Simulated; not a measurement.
# LiF (Fm-3m): O_F, q = 0, part 2 of 2

Wanted: the geometry of O_F at charge 0 in LiF (Fm-3m), and the states that it brings. We take a cell of 54 host atoms with 1 F taken out and 1 O put in.

Plane-wave PAW DFT, PBEsol; relaxation and single points of a defect supercell.

So far: Set-up; Relaxing the atoms, PBEsol.

## 3. Levels and charges at this geometry

Level of this step: plane-wave PAW DFT, PBEsol; single point of a neutral defect supercell on the structure relaxed with PBEsol; PAW set soft_1.

The relaxed structure is kept and the sampling changed to a 2×2×2 shifted mesh. This run also reports how far each state near the gap is spread, and the spin density at the nuclei.

The sampling is now a 2×2×2 shifted mesh.

q0_M1.point/input.yaml

```yaml
crystal:
  checkpoint: "../q0_M1.relax.run"
  host: checkpoint
basis:
  ecutwfc: 420
  xc_grid: 2
hamiltonian:
  xc: pbesol
  pseudopotentials: { kind: paw, paw: { folder: soft_1 }, xc_functional: pbe }
kpoints:
  mp_grid: { grid: [2, 2, 2], shift: [0.5, 0.5, 0.5] }
magnetization:
  spin_polarized: true
  initial_magnetization: 1
  spin_locking: { lock_magnetization: hard }
scf:
  occupations: { method: fermi_dirac, width: 0.01 }
  max_iter: 60
output:
  forces: true
  eigenvalues: true
  charged_corrections:
    epsilon: 2.09
    static_epsilon: 9.46
    defect_position: [0.5, 0.5, 0.5]
  eigenstates: { localisation: true }
  populations: true
  efg: {}
  band_densities: [{ bands: [v1, v1] }, { bands: [c1, c1] }]
  write_density: true
  write_potential: true
  volumetric_format: npy
  elf: true
checkpoint:
  read: "../q0_M1.relax.run"
  write: "../q0_M1.point.run"
  compress: false
  write_wavefunctions: false
  write_every: 100000
```

Started as:

```bash
> dft run input.yaml --threads 4 --pin off --max-ram 7536MiB --backend cpu --events-out ev --progress --plain --runs-dir out
```

Numbers of over 12 decimals in the logs are rounded to 6 here.

The log of the run:

```text
[...]
crystal.checkpoint: the structure is that of <dir>, a `relax` run, at its step 7: its result, under pbesol at a charge of 0 e; 54 atoms read, 0 with a starting moment; crystal.structure_sha256 for this input is
[...]
Crystal: 54 atoms, lattice volume = 434.138 Å³
Basis set: ecut = 420 eV, 8441 PW (Γ), exchange–correlation on 120×120×120 points (8 copies of the dense FFT grid, shifted against one another)
Bands: 189, of which v1, the nominal top of the filled ones, is band 135 counted from 1 (134 counted from 0)
Symmetry: 1 space group operations
[...]
k-points: 4 of 8 (time reversal used)
[...]
Starting moments: Σ|m| = 1 μB on 54 of 54 sites; this step starts from the density that it was given
[...]
SCF iter   9: F=-26933.268624 eV  HF=-26933.268624 eV  |F-HF|=3.71e-10  |Δ(HF+E_count)|=   5.39e-9  Δρ=6.92e-7 (↑2.74e-7 ↓6.92e-7)  dr2=1.29e-9  dr2_m=4.93e-10  M=1.000 μB ∫|m|=1.069 μB  ethr=3.17e-12  ⟨swp⟩=6.0  Hψ=5449  notcnv=0
SCF 1 converged in 9 iterations: F = -26933.268624 eV  dr2 = 1.29e-9
[...]
SCF converged after 9 iterations
Stability checked in part: among states of this total moment the steps that led to this state did not find it unstable. No probe was made; neither looks for a lower state of another moment (fixed_total_moment; see scf.lower_state_search)
Magnetization: 1.0000 μB (135.0000 up, 134.0000 down)
Absolute magnetization: 1.0677 μB (∫|ρ↑−ρ↓|, with the PAW one-centre terms)
[...]
Per-site moments (μB) at R_I (Å): [(1.1489160815730068e-5, 0.824323), (0.000500572, 0.819068), (3.803908761429334e-5, 0.819750), [... 51 left out ...]
Free energy (F): -26933.268624 eV
[...]
Internal energy: -26933.268624 eV  (E = F + TS)
E sigma→0 (E₀):  -26933.268624 eV
Fermi energy:    2.734666 (↑ 6.136501, ↓ 2.734666) eV
[...]
--- Forces (eV/Å), atoms counted from 1 ---
  atom   1  Li    -0.00115455    -0.00277988     0.00101175
  atom   2  F     -0.00244852    -0.00450203     0.00176148
  [... 9 atoms left out ...]
  atom  12  F     -0.01017256    -0.00033765     0.00563207
  [... 3 atoms left out ...]
  atom  16  F     -0.01311127     0.00691269    -0.00244822
  [... 11 atoms left out ...]
  atom  28  O     -0.00328633    -0.00162933     0.00133750
  atom  29  Li     0.01407729     0.00480351    -0.01966152
  [... 3 atoms left out ...]
  atom  33  Li     0.00097871    -0.00856378     0.00195362
  [... 1 atom left out ...]
  atom  35  Li     0.01678164    -0.00903986    -0.01221455
  [... 8 atoms left out ...]
  atom  44  F      0.00538508    -0.00190070    -0.00914135
  atom  45  Li    -0.01846190     0.00864739     0.01547894
  [... 1 atom left out ...]
  atom  47  Li    -0.00355018     0.00936576    -0.00763629
  [... 3 atoms left out ...]
  atom  51  Li    -0.01163498    -0.00575657     0.01531309
  [... 3 atoms left out ...]
  max |Σ_I F_I| component: 3.25e-7 eV/Å
--- PAW observables at the nuclei: V_zz in 10²¹ V/m², potentials from the cell's mean, atoms counted from 1 ---
  [... 22 lines on atoms farther from the defect left out ...]
  atom  12  F  V_zz =    +1.694409   η = 0.1017   by run symmetry: allowed
            electrostatic potential = -734.617475 V   contact ρ = 3115.224514 e/Å³   contact ρ_s (e/Å³): all electrons +0.068025, valence +0.127652
  [... 6 lines on atoms farther from the defect left out ...]
  atom  16  F  V_zz =    -0.137012   η = 0.7924   by run symmetry: allowed
[...]
atom  28  O  V_zz =   +26.999485   η = 0.0249   by run symmetry: allowed
[...]
atom  29  Li V_zz =    -0.035264   η = 0.9595   by run symmetry: allowed
[...]
atom  33  Li V_zz =    -0.092724   η = 0.2735   by run symmetry: allowed
[...]
atom  35  Li V_zz =    -0.036033   η = 0.9020   by run symmetry: allowed
[...]
atom  44  F  V_zz =    +1.688447   η = 0.1025   by run symmetry: allowed
[...]
atom  45  Li V_zz =    -0.035598   η = 0.9678   by run symmetry: allowed
[...]
atom  47  Li V_zz =    -0.093303   η = 0.2685   by run symmetry: allowed
[...]
atom  51  Li V_zz =    -0.035149   η = 0.9865   by run symmetry: allowed
[...]
--- Band table (eV; the first three rows and the last of 8) ---
[...]
[... further k-points left out ...]
--- Löwdin populations: 54 sites ---
  site symbol       q [e]    m [muB]
     0     Li      2.2208     0.0000
     1      F      7.7191     0.0006
  [... 9 atoms left out ...]
    11      F      7.7004     0.0283
  [... 3 atoms left out ...]
    15      F      7.7162     0.0059
  [... 11 atoms left out ...]
    27      O      6.7447     0.9080
    28     Li      2.2266    -0.0001
  [... 3 atoms left out ...]
    32     Li      2.2309    -0.0028
  [... 1 atom left out ...]
    34     Li      2.2267    -0.0001
  [... 8 atoms left out ...]
    43      F      7.7006     0.0280
    44     Li      2.2267    -0.0001
  [... 1 atom left out ...]
    46     Li      2.2309    -0.0028
  [... 3 atoms left out ...]
    50     Li      2.2266    -0.0000
  [... 3 atoms left out ...]
  spilling = 0.005958 (of n_electrons = 269.000000)
--- Band densities, each state counted as filled ---
  window                                       electrons  max residual (eV)  cut levels
  bands: [v1, v1]                    1.000000 + 1.000000             3.1e-4           0
  bands: [c1, c1]                    1.000000 + 1.000000             3.9e-4           0
```

The job ended after 76 s (4 threads of Arm Neoverse V1, shared host; peak memory 1.9 GiB; 4.7 min of CPU time).

Under PBEsol at a 2×2×2 shifted mesh the largest force component on this structure is 0.02 eV/Å.

States next to the filling edge at the first k-point, on the run's own zero (eigenstates.tsv). The participation number counts the atoms that a state is spread over, of 54; bands count from 0.

```csv
spin,band,energy (eV),occupation,participation,largest share on,share
down,128,0.858,1.00,22.9,F2,0.07
down,129,0.859,1.00,21.8,F40,0.07
down,130,0.937,1.00,25.9,F14,0.06
down,131,0.951,1.00,24.5,F14,0.06
down,132,2.411,1.00,1.7,O28,0.75
down,133,2.483,1.00,1.8,O28,0.74
down,134,3.065,0.00,1.7,O28,0.76
down,135,10.332,0.00,53.1,Li1,0.02
down,136,11.354,0.00,53.1,Li7,0.02
down,137,11.681,0.00,51.5,Li13,0.03
down,138,11.807,0.00,50.5,F8,0.03
up,129,0.851,1.00,23.4,F2,0.06
up,130,0.892,1.00,21.5,F14,0.07
up,131,0.946,1.00,23.5,F14,0.06
up,132,1.035,1.00,10.8,O28,0.24
up,133,1.866,1.00,1.9,O28,0.72
up,134,1.954,1.00,2.0,O28,0.70
up,135,10.319,0.00,53.3,Li7,0.02
up,136,11.342,0.00,53.2,Li7,0.02
up,137,11.675,0.00,51.4,Li13,0.03
up,138,11.802,0.00,50.7,F8,0.03
up,139,11.814,0.00,50.4,F6,0.03
```

Under PBEsol at the first k-point of a 2×2×2 shifted mesh, the highest filled state is spin down, spread over 2 of 54 atoms, and the lowest empty one, 0.58 eV above it, is spin down, spread over 2 of 54 atoms.

Löwdin populations of the atoms near the centre, and their excess over far atoms of the same element, which can also hold differences between inequivalent host sites (the log counts sites from 0):

```csv
atom,distance from the centre (Å),electrons,excess
O28,0.01,6.745,-
Li33,1.98,2.231,0.010
Li47,1.99,2.231,0.010
Li35,2.04,2.227,0.006
Li29,2.04,2.227,0.006
Li45,2.05,2.227,0.006
Li51,2.05,2.227,0.006
F12,2.77,7.700,-0.019
```

The largest moments in the atoms' spheres: O28 0.73, F12 0.03, F44 0.03, F40 0.01, F16 0.01, F32 0.01 μB.

Contact couplings A = (2/3) μ0 ge μB gN μN ρs / (2S h), for each element's most abundant magnetic isotope:

```csv
atom,isotope,distance from the centre (Å),contact spin density (e/Å³),A (MHz)
F12,19F,2.77,0.0680,42.4
F44,19F,2.78,0.0671,41.9
O28,17O,0.01,0.148,-13.3
F34,19F,2.87,-0.0114,-7.1
F22,19F,2.88,-0.0113,-7.1
Li29,7Li,2.04,0.0160,4.1
Li51,7Li,2.05,0.0158,4.1
Li35,7Li,2.04,0.0156,4.0
Li45,7Li,2.05,0.0156,4.0
Li47,7Li,1.99,-0.0138,-3.5
```

Spin density in the ac plane at fractional y = 0.500, through the centre, with atoms of F and O within 0.45 Å of it.

Ten even steps from '0' (0.0 e/Å³) to '9' (1.3 e/Å³), each cell a mean:
```
000000000000000000000000
000000000000000000000000
000000000000000000000000
000000000000000000000000
000000000000000000000000
000000000000000000000000
000000000000000000000000
000000000000000000000000
000000000000000000000000
000000000132000000000000
000000000169200000000000
000000000028620000000000
000000000001792000000000
000000000000263000000000
000000000000011000000000
000000000000000000000000
000000000000000000000000
000000000000000000000000
000000000000000000000000
000000000000000000000000
000000000000000000000000
000000000000000000000000
000000000000000000000000
000000000000000000000000
```
Columns run along a (8.5 Å), rows up along c (8.5 Å). Atoms in or near the plane, at fractional coordinates: F at (0.17, 0.17), F at (0.17, 0.50), F at (0.17, 0.83), F at (0.50, 0.17), O at (0.50, 0.50), F at (0.50, 0.83), F at (0.83, 0.17), F at (0.84, 0.50), F at (0.84, 0.83).

Electrostatic potential energy in the ac plane at fractional y = 0.500, through the centre, with atoms of F and O within 0.45 Å of it. With pseudopotentials it is smooth inside the atoms' cores, unlike the true potential.

Values in eV, 13 rows by 16 columns, each cell a mean:
```
  7   6   5   7   7   7   6   2   6   7   7   7   3   4   7   7
  7  -6 -31 -15   6   7   1 -31 -26   2   7   6 -21 -32  -7   7
  7   3 -25 -35  -4   7   7 -14 -34 -13   7   7  -3 -31 -25   5
  7   7   6   0   5   7   7   7   4   5   7   7   7   5   3   7
  7   7   7   8   7   7   6   6   8   7   7   7   7   7   7   7
  7  -7 -21  -2   7   7  -1 -23 -11   6   7   6 -15 -19   2   7
  7  -4 -35 -32   2   8   4 -26 -37 -11   7   7 -12 -38 -24   6
  7   7   0 -10   4   7   7   4  -9  -5   6   7   7  -4  -7   6
  7   7   7   7   7   7   7   7   7   7   7   7   7   7   7   7
  7   0  -6   5   7   7   5  -7   1   7   7   6  -9  -5   6   7
  7  -9 -37 -26   4   7   2 -32 -34  -3   7   6 -23 -39 -14   7
  7   6 -12 -24   1   7   7  -5 -23  -9   7   7   3 -17 -13   7
  7   7   7   7   7   7   7   7   7   7   7   7   7   7   7   7
```
Columns run along a (8.5 Å; values clipped at the 3rd and 97th percentile), rows up along c (8.5 Å). Atoms in or near the plane, at fractional coordinates: F at (0.17, 0.17), F at (0.17, 0.50), F at (0.17, 0.83), F at (0.50, 0.17), O at (0.50, 0.50), F at (0.50, 0.83), F at (0.83, 0.17), F at (0.84, 0.50), F at (0.84, 0.83).

Valence density in the ac plane at fractional y = 0.500, through the centre, with atoms of F and O within 0.45 Å of it. It is the smooth field of the valence electrons, not physical close to the nuclei.

Values in units of 1e0 e/Å³, 13 rows by 16 columns, each cell a mean:
```
0.1 0.4 0.5 0.2 0.1 0.1 0.4 0.7 0.4 0.1 0.1 0.2 0.7 0.5 0.1 0.1
0.2 1.5 6.0 3.3 0.3 0.1 0.8 5.6 5.6 0.8 0.1 0.4 3.4 7.1 1.8 0.2
0.1 0.6 5.3 7.2 1.3 0.1 0.3 3.0 7.2 2.2 0.2 0.1 1.3 6.9 4.1 0.5
0.1 0.1 0.3 0.9 0.5 0.1 0.1 0.2 0.6 0.5 0.2 0.1 0.1 0.4 0.7 0.3
0.1 0.2 0.2 0.1 0.1 0.1 0.2 0.3 0.2 0.1 0.1 0.2 0.3 0.2 0.1 0.1
0.2 1.6 3.9 1.2 0.1 0.1 0.6 2.4 2.0 0.4 0.1 0.4 2.5 3.6 0.8 0.1
0.1 1.3 8.3 6.7 0.8 0.1 0.5 3.8 6.0 1.6 0.2 0.2 2.5 9.8 4.3 0.4
0.1 0.1 0.9 1.9 0.7 0.1 0.1 0.5 1.4 0.8 0.2 0.1 0.2 1.3 1.6 0.4
0.1 0.1 0.1 0.1 0.1 0.1 0.1 0.1 0.1 0.1 0.1 0.1 0.1 0.1 0.1 0.1
0.2 1.0 1.5 0.4 0.1 0.1 0.6 1.6 0.8 0.1 0.1 0.4 1.8 1.5 0.3 0.1
0.2 1.9 8.9 5.3 0.5 0.1 0.7 6.5 8.1 1.2 0.1 0.4 4.2 9.9 2.7 0.2
0.1 0.3 2.7 4.1 0.9 0.1 0.2 1.6 4.5 1.8 0.2 0.1 0.6 3.3 2.3 0.4
0.1 0.1 0.1 0.3 0.2 0.1 0.1 0.1 0.3 0.3 0.1 0.1 0.1 0.2 0.2 0.1
```
Columns run along a (8.5 Å), rows up along c (8.5 Å). Atoms in or near the plane, at fractional coordinates: F at (0.17, 0.17), F at (0.17, 0.50), F at (0.17, 0.83), F at (0.50, 0.17), O at (0.50, 0.50), F at (0.50, 0.83), F at (0.83, 0.17), F at (0.84, 0.50), F at (0.84, 0.83).

From the caveats of place-levels on the PBEsol run of this state at a 2×2×2 shifted mesh, each cut to its opening words:

- charge 0 (1 μB): its alignment with the host at atomic sites is doubtful: the cell is too small to show whether the defect's potential has decayed: take a larger one

## 4. What came out

```json
{
 "charge": "0",
 "total moment": "1.00 μB, locked in the input",
 "energy gained in the first finished relaxation of this state as set up": "0.31 eV, from the randomly displaced start",
 "largest displacement from the ideal sites": "0.08 Å",
 "neighbours of O28": "Li 1.99, Li 1.99, Li 2.04, Li 2.04, Li 2.04, Li 2.05 Å",
 "move of O28 off its site": "0.00 Å",
 "highest filled state at the first k-point": "spin down, spread over 2 of 54 atoms",
 "lowest empty state at the first k-point": "0.58 eV above it, spin down, spread over 2 of 54 atoms",
 "largest moment in an atom's sphere": "0.73 μB on O28",
 "largest contact hyperfine coupling": "42 MHz (19F, F12)"
}
```

At charge 0 the cell relaxes by 0.31 eV from its start (a figure that depends in part on that start) in its first finished relaxation; after the last one (PBEsol) atoms stand up to 0.08 Å from the ideal sites; at the first k-point the highest filled state is spread over 2 of 54 atoms and the lowest empty one lies 0.58 eV above it. place-levels (PBEsol) holds charge 0 at 1 μB, and puts (+1/0) at 0.70 eV and (0/−1) at 2.70 eV above the valence top, with a gap of 9.06 eV. The energy fell by 0.309 eV from the randomly displaced start; against the sites as typed, Li29 ends farthest off, by 0.08 Å, once the mean shift is taken out. Keep in mind: the images are only 8.5 Å apart; PBEsol makes the gap too small and tends to spread out bound carriers.

[Logs are printed without paths, hosts, clocks, repeated set-up lines and the standing remarks that a program may print on its own settings, such as how far it seeks lower states.]

[Hosts, paths, dates, database ids (printed as entryN), source tags and the programs' standing remarks are cut or masked in the printed files.]

[A defect's name tells the site on which it was built; relaxed atoms can leave that site.]

[For some hosts the program warned that the k-mesh of the response run may be too coarse for force constants and the static dielectric constant; such warnings are not shown here.]
